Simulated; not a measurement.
# Ta_Zn (−1) in a 54-atom cell of ZnS (F-43m), part 2 of 2

Wanted: the geometry of Ta_Zn at charge −1 in ZnS (F-43m), and the states that it brings. We take a cell of 54 host atoms with 1 Zn taken out and 1 Ta put in.

Plane-wave PAW DFT, r2SCAN; relaxation and single points of a defect supercell at fixed charge in a uniform background.

So far: The structure; Relaxing the atoms, r2SCAN.

## Step 3: Single point on the relaxed structure

Level of this step: plane-wave PAW DFT, r2SCAN; single point of a charged defect supercell on the structure relaxed with r2SCAN; PAW set soft_1.

Defect states can disperse in a cell of this size, so the energy is taken again at a 2×2×2 shifted mesh, on the relaxed structure. This run also reports how far each state near the gap is spread, and the spin density at the nuclei.

The sampling is now a 2×2×2 shifted mesh.

Contents of qm1_M2.point/input.yaml:

```yaml
crystal:
  checkpoint: "../qm1_M2.relax.run"
  host: checkpoint
total_charge: -1
basis:
  ecutwfc: 500
  xc_grid: 2
hamiltonian:
  xc: r2scan
  pseudopotentials: { kind: paw, paw: { folder: soft_1 } }
kpoints:
  mp_grid: { grid: [2, 2, 2], shift: [0.5, 0.5, 0.5] }
magnetization:
  spin_polarized: true
  initial_magnetization: 2
  spin_locking: { lock_magnetization: hard }
scf:
  occupations: { method: fermi_dirac, width: 0.01 }
  max_iter: 80
output:
  forces: true
  eigenvalues: true
  charged_corrections:
    epsilon: 6.09
    static_epsilon: 9.21
    defect_position: [0.666667, 0.333333, 0.666667]
  eigenstates: { localisation: true }
  populations: true
  efg: {}
checkpoint:
  read: "../qm1_M2.relax.run"
  write: "../qm1_M2.point.run"
  compress: false
  write_wavefunctions: false
  write_every: 100000
```

Command:

```console
dft run input.yaml --threads 8 --pin off --max-ram 15073MiB --backend cpu --events-out ev --progress --plain --runs-dir out
```

Numbers of over 12 decimals in the logs are rounded to 6 here.

The program printed:

```text
[...]
crystal.checkpoint: the structure is that of <dir>, a `relax` run, at its step 10: its result, under r2scan at a charge of -1 e; 54 atoms read, 0 with a starting moment; crystal.structure_sha256 for this input is
Ta: output.efg is read without spin–orbit coupling, which moves field gradients at and beside such atoms by some per cent and up to a factor of two; PAW files take it under magnetization.noncollinear and magnetization.spin_orbit
[...]
Crystal: 54 atoms, lattice volume = 1057.178 Å³
Basis set: ecut = 500 eV, 26813 PW (Γ), exchange–correlation on 180×180×180 points (8 copies of the dense FFT grid, shifted against one another)
Bands: 299, of which v1, the nominal top of the filled ones, is band 244 counted from 1 (243 counted from 0)
Symmetry: 1 space group operations
[...]
k-points: 4 of 8 (time reversal used)
[...]
Stability of the state it starts from, as read at its close in the collinear treatment: not read, because the mixer in use, unlike msr1, does not test its closes by its own steps (another_mixer); its run was given moments
Starting moments: Σ|m| = 2 μB on 54 of 54 sites; this step starts from the density that it was given
[...]
SCF iter  11: F=-120910.361253 eV  HF=-120910.361253 eV  |F-HF|=3.30e-8  |Δ(HF+E_count)|=   1.74e-8  Δρ=1.43e-6 (↑1.40e-6 ↓1.43e-6)  dr2=6.51e-8  dr2_τ=1.13e-9  dr2_m=1.42e-9  M=2.000 μB ∫|m|=2.323 μB  ethr=2.05e-11  ⟨swp⟩=19.2  Hψ=14053  notcnv=0
SCF 1 converged in 11 iterations: F = -120910.361253 eV  dr2 = 6.51e-8
[...]
this state was not tested for a lower state beside it, because the mixer in use, unlike msr1, does not test its closes by its own steps (another_mixer; see scf.mixing.algorithm and scf.lower_state_search)
SCF converged after 11 iterations
Magnetization: 2.0000 μB (245.0000 up, 243.0000 down)
Absolute magnetization: 2.3312 μB (∫|ρ↑−ρ↓|, with the PAW one-centre terms)
[...]
Per-site moments (μB) at R_I (Å): [(-0.000117003, 0.959694), (0.00396254, 0.965065), (-0.000286708, 0.958932), [... 51 left out ...]
Free energy (F): -120910.361253 eV
[...]
Internal energy: -120910.361253 eV  (E = F + TS)
E sigma→0 (E₀):  -120910.361253 eV
Entropy (-TS):   -0.000000 eV (-0.000 meV/atom)
Fermi energy:    8.880609 (↑ 8.534670, ↓ 8.911886) eV
[...]
--- Forces (eV/Å), atoms counted from 1 ---
  atom   1  Zn     0.02322584     0.01877853     0.01870420
  atom   2  S     -0.02340930     0.00404632    -0.02678789
  [... 6 atoms left out ...]
  atom   9  Zn     0.04838155     0.05618703     0.01287976
  [... 1 atom left out ...]
  atom  11  Zn    -0.03188788    -0.00361099    -0.00236457
  [... 10 atoms left out ...]
  atom  22  S      0.04546580     0.04869434     0.05234922
  [... 1 atom left out ...]
  atom  24  S      0.05362456     0.05383154     0.02050208
  [... 3 atoms left out ...]
  atom  28  S      0.05492009     0.02025628     0.05554184
  [... 11 atoms left out ...]
  atom  40  S      0.01986714     0.05718155     0.05689945
  [... 2 atoms left out ...]
  atom  43  Zn    -0.00087580     0.00013896    -0.03349128
  [... 3 atoms left out ...]
  atom  47  Ta    -0.08337714    -0.08898936    -0.09448571
  [... 3 atoms left out ...]
  atom  51  Zn     0.05564903     0.05070137     0.01300756
  [... 1 atom left out ...]
  atom  53  Zn    -0.00285170    -0.03236756    -0.00058972
  [... 1 atom left out ...]
  max |Σ_I F_I| component: 1.03e-3 eV/Å
--- PAW observables at the nuclei: V_zz in 10²¹ V/m², potentials from the cell's mean, atoms counted from 1 ---
  [... 16 lines on atoms farther from the defect left out ...]
  atom   9  Zn V_zz =    -1.160236   η = 0.1679   by run symmetry: allowed
            electrostatic potential = -3942.660575 V   contact ρ = 169878.705480 e/Å³   contact ρ_s (e/Å³): all electrons +0.789601, valence +0.790766
  [... 2 lines on atoms farther from the defect left out ...]
  atom  11  Zn V_zz =    -1.244935   η = 0.4290   by run symmetry: allowed
[...]
atom  22  S  V_zz =   -10.266395   η = 0.0038   by run symmetry: allowed
[...]
atom  24  S  V_zz =    -2.154939   η = 0.1407   by run symmetry: allowed
[...]
atom  28  S  V_zz =    -2.156103   η = 0.1402   by run symmetry: allowed
[...]
atom  40  S  V_zz =    -2.157351   η = 0.1411   by run symmetry: allowed
[...]
atom  43  Zn V_zz =    -1.265733   η = 0.3994   by run symmetry: allowed
[...]
atom  47  Ta V_zz =   -43.296622   η = 0.0058   by run symmetry: allowed
[...]
atom  51  Zn V_zz =    -1.155021   η = 0.1641   by run symmetry: allowed
[...]
atom  53  Zn V_zz =    -1.257314   η = 0.4156   by run symmetry: allowed
[...]
--- Charged-cell corrections in eV (Makov–Payne, q = -1.000 e, ε = 6.090 of the electrons, 9.210 with the ions) ---
[...]
E_corr1          = +0.335193  (monopole, q²α_M/2εL)
  F Makov-Payne    = n/a  (the rows are of the electrons' constant alone; dft place-levels tells what screens the charge)
[...]
--- Band table (eV; the first three rows and the last of 8) ---
[...]
[... further k-points left out ...]
--- Löwdin populations: 54 sites ---
  site symbol       q [e]    m [muB]
     0     Zn     10.6800    -0.0007
     1      S      7.1409     0.0048
  [... 6 atoms left out ...]
     8     Zn     10.6836     0.0095
  [... 1 atom left out ...]
    10     Zn     10.7010     0.0047
  [... 10 atoms left out ...]
    21      S      6.7735    -0.0262
  [... 1 atom left out ...]
    23      S      6.9109    -0.0038
  [... 3 atoms left out ...]
    27      S      6.9110    -0.0040
  [... 11 atoms left out ...]
    39      S      6.9110    -0.0041
  [... 2 atoms left out ...]
    42     Zn     10.7008     0.0047
  [... 3 atoms left out ...]
    46     Ta     12.9078     1.9052
  [... 3 atoms left out ...]
    50     Zn     10.6836     0.0095
  [... 1 atom left out ...]
    52     Zn     10.7009     0.0047
  [... 1 atom left out ...]
  spilling = 0.011167 (of n_electrons = 488.000000)
```

The job ended after 3.8 min (8 threads of Intel Xeon Platinum 8259CL at 2.50GHz (Skylake/Cascade Lake), shared host; peak memory 13 GiB).

Under r2SCAN at a 2×2×2 shifted mesh the largest force component on this structure is 0.09 eV/Å.

From eigenstates.tsv, first k-point; energies on the run's zero. The participation number counts the atoms that a state is spread over, of 54; bands count from 0.

```csv
spin,band,energy (eV),occupation,participation,largest share on,share
down,237,5.151,1.00,41.8,S16,0.04
down,238,5.249,1.00,40.2,S20,0.05
down,239,5.249,1.00,40.2,S4,0.05
down,240,5.630,1.00,39.8,S30,0.04
down,241,5.630,1.00,39.8,S46,0.04
down,242,8.425,1.00,10.8,Ta47,0.27
down,243,9.047,0.00,46.1,Ta47,0.07
down,244,9.269,0.00,6.7,Ta47,0.37
down,245,9.271,0.00,6.6,Ta47,0.37
down,246,9.684,0.00,47.3,Zn15,0.04
down,247,9.804,0.00,12.2,Ta47,0.25
up,239,5.236,1.00,40.7,S4,0.05
up,240,5.620,1.00,39.4,S30,0.04
up,241,5.620,1.00,39.4,S46,0.04
up,242,7.825,1.00,5.6,Ta47,0.40
up,243,7.852,1.00,2.5,Ta47,0.62
up,244,7.852,1.00,2.5,Ta47,0.62
up,245,8.985,0.00,51.0,Ta47,0.03
up,246,9.452,0.00,6.3,Ta47,0.37
up,247,9.452,0.00,6.2,Ta47,0.37
up,248,9.653,0.00,49.4,Zn15,0.03
up,249,9.787,0.00,50.8,Zn13,0.04
```

Under r2SCAN at the first k-point of a 2×2×2 shifted mesh, the highest filled state is spin down, spread over 11 of 54 atoms, and the lowest empty one, 0.56 eV above it, is spin up, spread over 51 of 54 atoms.

Löwdin populations of the atoms near the centre, and their excess over far atoms of the same element, which can also hold differences between inequivalent host sites (the log counts sites from 0):

| atom | distance from the centre (Å) | electrons | excess |
| --- | --- | --- | --- |
| Ta47 | 0.68 | 12.908 | - |
| S40 | 2.22 | 6.911 | -0.232 |
| S28 | 2.22 | 6.911 | -0.232 |
| S24 | 2.23 | 6.911 | -0.232 |
| S22 | 2.97 | 6.774 | -0.370 |
| Zn11 | 3.75 | 10.701 | 0.020 |
| Zn53 | 3.75 | 10.701 | 0.020 |
| Zn43 | 3.75 | 10.701 | 0.020 |

The largest moments in the atoms' spheres: Ta47 0.83, S22 -0.02, Zn9 0.01, Zn5 0.01, Zn51 0.01, Zn37 0.01 μB.

Isotropic hyperfine couplings from the contact spin densities (Fermi contact term with core polarisation, no dipolar part), the largest:

| atom | isotope | distance from the centre (Å) | contact spin density (e/Å³) | A (MHz) |
| --- | --- | --- | --- | --- |
| Ta47 | 181Ta | 0.68 | 8.96 | 359.8 |
| S22 | 33S | 2.97 | -0.748 | -19.0 |
| Zn5 | 67Zn | 3.78 | 0.790 | 16.4 |
| Zn9 | 67Zn | 3.77 | 0.790 | 16.4 |
| Zn37 | 67Zn | 3.79 | 0.789 | 16.4 |
| Zn35 | 67Zn | 3.78 | 0.789 | 16.4 |
| Zn25 | 67Zn | 3.79 | 0.789 | 16.4 |
| Zn51 | 67Zn | 3.77 | 0.789 | 16.4 |
| Zn29 | 67Zn | 3.83 | -0.415 | -8.6 |
| Zn41 | 67Zn | 3.83 | -0.408 | -8.5 |

From the caveats of place-levels on the r2SCAN run of this state at a 2×2×2 shifted mesh, each cut to its opening words:

- charge −1 (2 μB): its alignment with the host at atomic sites is doubtful: the mean over the far sites moves by +0.0791 eV from their farther parts to their nearer, more than [...]
- charge −1 (2 μB): flagged: stability check not made

## Step 4: What came out

```yaml
charge: −1
total_moment: 2.00 μB, locked in the input
energy_gained_in_the_first_finished_relaxation_of_this_state_as_set_up: 0.96 eV, from the randomly displaced start
largest_displacement_from_the_ideal_sites: 0.69 Å
neighbours_of_ta47: S 2.28, S 2.53, S 2.53, S 2.53, Zn 3.31, Zn 3.31, Zn 3.32 Å
move_of_ta47_off_its_site: 0.69 Å
highest_filled_state_at_the_first_k_point: spin down, spread over 11 of 54 atoms
lowest_empty_state_at_the_first_k_point: 0.56 eV above it, spin up, spread over 51 of 54 atoms
largest_contact_hyperfine_coupling: 360 MHz (181Ta, Ta47)
```

What this shows: At charge −1 the cell relaxes by 0.96 eV from its start (a figure that depends in part on that start) in its first finished relaxation; after the last one (r2SCAN) atoms stand up to 0.69 Å from the ideal sites; at the first k-point the highest filled state is spread over 11 of 54 atoms and the lowest empty one lies 0.56 eV above it. place-levels (r2SCAN) holds charge −1 at 2 μB (lowest) and 0 μB (0.31 eV over the lowest), and puts (0/−1) at 3.12 eV above the valence top, with a gap of 2.70 eV. The energy fell by 0.961 eV from the randomly displaced start; against the sites as typed, Ta47 ends farthest off, by 0.69 Å, once the mean shift is taken out. Ta47 ends 0.68 Å from where it was put, so the defect's name tells the start alone. Against a neutral run at the same places, place-levels reads the difference in charge as narrow (1.31 Å where it is widest against the cell, wide from 1.62 Å); the carrier so read can be that of either run. Keep in mind: r2SCAN makes the gap too small and tends to spread out bound carriers; spin–orbit coupling, which can matter with heavy atoms, is left out.

[Logs are printed without paths, hosts, clocks, repeated set-up lines and the standing remarks that a program may print on its own settings, such as how far it seeks lower states.]

[Hosts, paths, dates, database ids (printed as entryN), source tags and the programs' standing remarks are cut or masked in the printed files.]

[A defect's name tells the site on which it was built; relaxed atoms can leave that site.]

[For some hosts the program warned that the k-mesh of the response run may be too coarse for force constants and the static dielectric constant; such warnings are not shown here.]
